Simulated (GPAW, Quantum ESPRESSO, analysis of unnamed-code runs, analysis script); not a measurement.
# Where H_i puts its levels in AlH3 (R-3c) (Quantum ESPRESSO)

At which Fermi levels does H_i in AlH3 (R-3c) change its charge? Model: a cell of 64 host atoms with 1 H put in.

Calculated with Quantum ESPRESSO 7.5; Quantum ESPRESSO plane-wave DFT, PBEsol, GBRV 1.5 PBEsol potentials.

## 1. Set-up

The cell holds 65 atoms: 16 Al and 49 H. Its edges and angles: a = 9.315 Å, b = 9.315 Å, c = 9.315 Å, α = 55.6°, β = 55.6°, γ = 55.6°. It derives from AlH3 (space group R-3c). Nearest the centre at fractional (0.091, 0.091, 0.091): H65 at 0.00 Å, H22 at 1.71 Å, H15 at 1.71 Å, H37 at 1.71 Å, H16 at 1.83 Å, H19 at 1.83 Å, H36 at 1.83 Å, Al2 at 2.13 Å.

Coordinates:

```
CELL_PARAMETERS angstrom
4.34408 2.50806 7.84861
-4.34408 2.50806 7.84861
0.00000 -5.01612 7.84861
ATOMIC_POSITIONS crystal
Al 0.25000 0.25000 0.25000
Al 0.00000 0.00000 0.00000
H 0.20133 0.37500 0.04867
H 0.37500 0.04867 0.20133
H 0.45133 0.29867 0.12500
H 0.12500 0.45133 0.29867
H 0.29867 0.12500 0.45133
H 0.04867 0.20133 0.37500
Al 0.25000 0.25000 0.75000
Al 0.00000 0.00000 0.50000
H 0.20133 0.37500 0.54867
H 0.37500 0.04867 0.70133
H 0.45133 0.29867 0.62500
H 0.12500 0.45133 0.79867
H 0.29867 0.12500 0.95133
H 0.04867 0.20133 0.87500
Al 0.25000 0.75000 0.25000
Al 0.00000 0.50000 0.00000
H 0.20133 0.87500 0.04867
H 0.37500 0.54867 0.20133
H 0.45133 0.79867 0.12500
H 0.12500 0.95133 0.29867
H 0.29867 0.62500 0.45133
H 0.04867 0.70133 0.37500
Al 0.25000 0.75000 0.75000
Al 0.00000 0.50000 0.50000
H 0.20133 0.87500 0.54867
H 0.37500 0.54867 0.70133
H 0.45133 0.79867 0.62500
H 0.12500 0.95133 0.79867
H 0.29867 0.62500 0.95133
H 0.04867 0.70133 0.87500
Al 0.75000 0.25000 0.25000
Al 0.50000 0.00000 0.00000
H 0.70133 0.37500 0.04867
H 0.87500 0.04867 0.20133
H 0.95133 0.29867 0.12500
H 0.62500 0.45133 0.29867
H 0.79867 0.12500 0.45133
H 0.54867 0.20133 0.37500
Al 0.75000 0.25000 0.75000
Al 0.50000 0.00000 0.50000
H 0.70133 0.37500 0.54867
H 0.87500 0.04867 0.70133
H 0.95133 0.29867 0.62500
H 0.62500 0.45133 0.79867
H 0.79867 0.12500 0.95133
H 0.54867 0.20133 0.87500
Al 0.75000 0.75000 0.25000
Al 0.50000 0.50000 0.00000
H 0.70133 0.87500 0.04867
H 0.87500 0.54867 0.20133
H 0.95133 0.79867 0.12500
H 0.62500 0.95133 0.29867
H 0.79867 0.62500 0.45133
H 0.54867 0.70133 0.37500
Al 0.75000 0.75000 0.75000
Al 0.50000 0.50000 0.50000
H 0.70133 0.87500 0.54867
H 0.87500 0.54867 0.70133
H 0.95133 0.79867 0.62500
H 0.62500 0.95133 0.79867
H 0.79867 0.62500 0.95133
H 0.54867 0.70133 0.87500
H 0.09057 0.09057 0.09057
```

Known beforehand: the electronic dielectric constant, (5.00, 5.00, 5.21) along x, y and z, and the static one, (11.75, 11.75, 14.61) along x, y and z, from a response run on this crystal (DFPT, PBEsol, ph.x of Quantum ESPRESSO) at that run's own cell.

The cell's shortest repeat is 8.7 Å.

## 2. Quantum ESPRESSO: the charge states

Each charge needs its own total energy at its own relaxed structure. The first state starts from small random displacements of the atoms near the defect, and the others from the structure of a charge already relaxed. A uniform background keeps charged cells neutral.

Method: Quantum ESPRESSO plane-wave DFT, PBEsol, GBRV 1.5 PBEsol potentials. One state in full; the table below says how the others differ.

Input file pw.in:

```
&CONTROL
  calculation = 'relax'
  prefix = 'pwscf'
  outdir = './tmp'
  pseudo_dir = './pseudo'
  tprnfor = .true.
  disk_io = 'low'
  nstep = 70
  forc_conv_thr = 0.00097
  etot_conv_thr = 0.0001
/
&SYSTEM
  ibrav = 0
  nat = 65
  ntyp = 2
  ecutwfc = 40
  ecutrho = 324
  nbnd = 53
  occupations = 'fixed'
  tot_charge = -1
  nosym = .true.
/
&ELECTRONS
  conv_thr = 6d-08
  electron_maxstep = 100
  mixing_beta = 0.5
/
&IONS
  ion_dynamics = 'bfgs'
/
ATOMIC_SPECIES
Al    26.9815 al_pbesol_v1.uspp.F.UPF
H      1.0080 h_pbesol_v1.4.uspp.F.UPF
CELL_PARAMETERS angstrom
   4.3440843242    2.5080583060    7.8486105122
  -4.3440843242    2.5080583060    7.8486105122
   0.0000000000   -5.0161164122    7.8486105112
ATOMIC_POSITIONS crystal
Al     0.2500000000    0.2500000000    0.2500000000
Al    -0.0069037832    0.0017237752    0.0033667305
[... 6 atom lines left out ...]
Al     0.2524054580    0.2534485789    0.7502563969
[... 5 atom lines left out ...]
H      0.2934526002    0.1241747419    0.9575155200
H      0.0524100763    0.2054468931    0.8701323035
Al     0.2538122350    0.7518672790    0.2431789570
[... 1 atom line left out ...]
H      0.1973553466    0.8739590277    0.0554163648
[... 1 atom line left out ...]
H      0.4454011032    0.8026608883    0.1237095251
H      0.1231561100    0.9457835720    0.3035868352
[... 10 atom lines left out ...]
Al     0.7539252273    0.2539607483    0.2454858483
[... 2 atom lines left out ...]
H      0.8777311998    0.0486953194    0.2046403908
H      0.9556928256    0.3021655255    0.1203601938
[... 27 atom lines left out ...]
H      0.0843735391    0.0898340358    0.0941592743
K_POINTS crystal
1
0.25 0.25 0.25 1.0
```

Input file pp_potential.in:

```
&INPUTPP
  prefix = 'pwscf'
  outdir = './tmp'
  filplot = 'potential.dat'
  plot_num = 11
/
&PLOT
  nfile = 1
  filepp(1) = 'potential.dat'
  iflag = 3
  output_format = 6
  fileout = 'potential.cube'
/
```

Command:

```
> OMP_NUM_THREADS=1 mpirun -n 4 pw.x -in pw.in > pw.out
> OMP_NUM_THREADS=1 mpirun -n 4 pp.x -in pp_potential.in > pp_potential.out
```

Output:

```text
[shortened: banners, details of potentials and solvers, and blank lines are left out]
     bravais-lattice index     =            0
     lattice parameter (alat)  =      17.6021  a.u.
     unit-cell volume          =    3462.3941 (a.u.)^3
     number of atoms/cell      =           65
     number of atomic types    =            2
     number of electrons       =        98.00
     number of Kohn-Sham states=           53
     kinetic-energy cutoff     =      40.0000  Ry
     charge density cutoff     =     324.0000  Ry
     scf convergence threshold =      6.0E-08
     mixing beta               =       0.5000
     number of iterations used =            8  plain     mixing
     energy convergence thresh.=      1.0E-04
     force convergence thresh. =      9.7E-04
     Exchange-correlation= SLA  PW   PSX  PSC
                           (   1   4  10   8   0   0   0)
     nstep                     =           70
     crystal axes: (cart. coord. in units of alat)
               a(1) = (   0.466373   0.269260   0.842612 )
               a(2) = (  -0.466373   0.269260   0.842612 )
               a(3) = (   0.000000  -0.538521   0.842612 )
     PseudoPot. # 1 for Al read from file:
     al_pbesol_v1.uspp.F.UPF
     Pseudo is Ultrasoft + core correction, Zval =  3.0
[...]
PseudoPot. # 2 for H  read from file:
     h_pbesol_v1.4.uspp.F.UPF
     Pseudo is Ultrasoft, Zval =  1.0
     atomic species   valence    mass     pseudopotential
     Al                3.00    26.98150     Al( 1.00)
     H                 1.00     1.00800     H ( 1.00)
     No symmetry found
     site n.     atom                  positions (alat units)
[...]
Total force =     0.004448     Total SCF correction =     0.000011
[...]
number of scf cycles    =  65
     number of bfgs steps    =  64
     energy             old  =    -162.4733189295 Ry
     energy             new  =    -162.4733631796 Ry
     CASE: energy            _new < energy            _old
     new trust radius        =       0.0056743613 bohr
[...]
ATOMIC_POSITIONS (crystal)
Al               0.2507218552        0.2523219457        0.2483081196
[...]
Self-consistent Calculation
     iteration #  1     ecut=    40.00 Ry     beta= 0.50
     total energy              =    -162.47339550 Ry
     estimated scf accuracy    <       0.00001718 Ry
     iteration #  2     ecut=    40.00 Ry     beta= 0.50
[...]
total energy              =    -162.47339630 Ry
     estimated scf accuracy    <          1.6E-09 Ry
     iteration #  6     ecut=    40.00 Ry     beta= 0.50
[...]
k = 0.0000-0.0000 0.2967 ( 14823 PWs)   bands (ev):
    -7.4615  -6.3631  -5.4081  -5.2641  -5.2025  -5.1017  -5.0566  -5.0031
[...]
highest occupied, lowest unoccupied level (ev):     2.7568    4.5085
!    total energy              =    -162.47339630 Ry
     estimated scf accuracy    <          1.8E-10 Ry
[...]
convergence has been achieved in   6 iterations
     Forces acting on atoms (cartesian axes, Ry/au):
     atom    1 type  1   force =     0.00016145   -0.00006025   -0.00011358
[...]
Total force =     0.004012     Total SCF correction =     0.000006
[...]
bfgs converged in  66 scf cycles and  65 bfgs steps
[...]
End of BFGS Geometry Optimization
     Final energy             =    -162.4733963033 Ry
[...]
ATOMIC_POSITIONS (crystal)
Al               0.2507218552        0.2523219457        0.2483081196
[...]
JOB DONE.
```

Run time: 10 min. Hardware: 4 MPI ranks of Arm Neoverse V1, shared host; peak memory 1.1 GiB; 41 min of CPU time.

The runs, on 4 MPI ranks of Arm Neoverse V1, shared host:

```csv
charge,moment held (μB),k-points,occupations,outcome,force calls,largest force component (eV/Å),time
−1,no spin,"one point at (¼, ¼, ¼)",fixed,converged,66,0.023,10 min
−1,no spin,2×2×2 shifted by half a step,fixed,converged,1,0.14,34 s
+1,no spin,"one point at (¼, ¼, ¼)",fixed,converged,60,0.019,8.9 min
+1,no spin,2×2×2 shifted by half a step,fixed,converged,1,0.046,30 s
0,1,"one point at (¼, ¼, ¼)",fixed,converged,47,0.023,15 min
0,1,2×2×2 shifted by half a step,fixed,converged,1,0.15,85 s
```

## 3. Corrections and levels

A charged cell interacts with its periodic copies and the background. The energy of a point charge, screened by the host's static dielectric constant, removes the leading part. The potential at far atoms (Gaussian weight of 0.7 Å), less the host's and less the model's, gives a shift, which enters times the charge.

The host is the defect-free supercell at the same k-points; band edges come from the unit cell, dense mesh. Chemical potentials: Al (fcc) and H (H2 molecule), in the same program.

Quantum ESPRESSO, by state, in eV:

```csv
charge,moment (μB),"energy over the host, electrons at the valence top",point-charge term,shift at far sites,its spread,correction
−1,0,-11.304,0.206,0.129,0.109,0.076
+1,0,-16.852,0.206,-0.019,0.173,0.186
0,1,-13.465,0.000,0.069,0.075,0.000
```

Potentials at atomic sites for charge −1, some of the atoms:

```csv
atom,"distance from the model charge, at the starting site (Å)",potential less the host's (eV),point-charge model (eV)
H15,1.681,0.189,0.271
H19,1.973,0.256,0.185
Al17,2.552,0.011,0.052
H21,3.033,0.035,0.000
H35,3.111,0.122,-0.006
H3,3.151,0.105,0.011
H47,3.390,0.147,-0.008
H61,3.906,0.024,-0.051
H59,4.017,0.067,-0.059
H40,4.038,0.386,-0.055
H52,4.097,0.053,-0.054
H44,4.665,0.089,-0.064
H43,4.752,-0.005,-0.081
Al50,4.806,-0.043,-0.069
H29,4.844,0.139,-0.083
H46,4.949,0.104,-0.084
```

Levels between the charges obtained, the lowest state of each, in eV from the valence top:

```csv
level,corrected,uncorrected
(+1/0),3.200,3.386
(0/−1),2.238,2.161
```

Limit set by the element alone; other compounds of these elements are not counted. Chemical potentials from the elements' reference states: Al 0.00 eV, H -0.05 eV. Formation energies (Al-rich), with the Fermi level at the valence top and at the conduction bottom (gap 2.31 eV):

```csv
charge,at valence top (eV),at conduction bottom (eV),correction included (eV)
+1,-1.02,1.29,0.19
0,2.18,2.18,0.00
−1,4.42,2.11,0.08
```

| Fermi level (eV) | lowest formation energy (eV) |
| --- | --- |
| 0.00 | -1.02 |
| 0.21 | -0.81 |
| 0.42 | -0.60 |
| 0.63 | -0.39 |
| 0.84 | -0.18 |
| 1.05 | 0.03 |
| 1.26 | 0.24 |
| 1.47 | 0.45 |
| 1.68 | 0.66 |
| 1.89 | 0.87 |
| 2.10 | 1.08 |
| 2.31 | 1.29 |

Limit set by the element alone; other compounds of these elements are not counted. Chemical potentials from the elements' reference states: H 0.00 eV, Al -0.16 eV. Formation energies (H-rich), with the Fermi level at the valence top and at the conduction bottom (gap 2.31 eV):

```csv
charge,at valence top (eV),at conduction bottom (eV),correction included (eV)
+1,-1.07,1.23,0.19
0,2.13,2.13,0.00
−1,4.36,2.06,0.08
```

(Fermi level (eV), lowest formation energy (eV)): (0.00, -1.07), (0.21, -0.86), (0.42, -0.66), (0.63, -0.45), (0.84, -0.24), (1.05, -0.03), (1.26, 0.18), (1.47, 0.39), (1.68, 0.60), (1.89, 0.81), (2.10, 1.02), (2.31, 1.23)

## 4. Summary of results

```json
{
 "gap of the host": "2.31 eV",
 "formation energy at charge plus 1, Fermi level at the valence top, the exchanged atoms from their elements": "-1.07 eV"
}
```

With Quantum ESPRESSO, H_i has no stable level inside the gap between charges −1 and +1 (the lowest state changes at (+1/−1) 2.72 eV), in a gap of 2.31 eV. The largest correction, 0.186 eV at charge +1, is 0.206 eV from the point charge and -0.019 eV from the shift. Of the steps between neighbouring charges, (+1/0) (3.20 eV) lies outside the gap. Where such a step puts a carrier into a host band, it costs more at these k-points than at the band edge (no band-filling term is applied), and its value means little; where the carrier stays bound, the too small gap or a large relaxation puts the step outside. The step into charge 0 lies higher than the step out of it, so by these energies that charge is never the lowest (negative-U order). (0/−1) stands at 2.24 eV corrected and at 2.09 eV with the shift of the neutral cell alone; the second value is within 0.25 eV of a band edge or past it. The correction assumes a bound carrier. At charge 0 the highest filled level, taken at these k-points, reaches the height of the host's conduction bottom or passes it, so a bound state there is at best a resonance with the band. The largest move off an ideal site is 0.9 Å at charge 0 and 1.3 Å at +1; each charge was relaxed from one start, so a lower structure may have been missed. The added atom ends up to 1.3 Å from its starting site, where the model charge stands; other sites weren't tried, so a charge may sit in a place that isn't its lowest. The potential shift scatters over the far sites; times the charge that is up to 0.17 eV, a measure of how far the corrections hold. At the relaxations' single k-point the defect-free supercell missed the unit cell's energy by 0.02 eV an atom, so the energies were taken again on a 2×2×2 mesh, where forces reach 0.15 eV/Å: the structures are not quite minima there. Under Al-rich conditions the lowest formation energy of the charges run is negative for Fermi levels from 0.00 to 1.02 eV. Under H-rich conditions the lowest formation energy of the charges run is negative for Fermi levels from 0.00 to 1.07 eV. The elemental reference is the H2 molecule, taken at 0 K, with no correction of the binding and no zero-point energy. What this leaves open: periodic copies of the defect are only 8.7 Å apart; PBEsol makes the gap too small and tends to spread out bound carriers; force components of up to 0.15 eV/Å remain in a run at the final settings.

[Logs are printed without paths, hosts, clocks, repeated set-up lines and the standing remarks that a program may print on its own settings, such as how far it seeks lower states.]

[Hosts, paths, dates, database ids (printed as entryN), source tags and the programs' standing remarks are cut or masked in the printed files.]

[Where a table of states has a column of steps, it counts the stored structures, which are thinned; the runs took as many ionic steps or more.]

[For some hosts the program warned that the k-mesh of the response run may be too coarse for force constants and the static dielectric constant; such warnings are not shown here.]
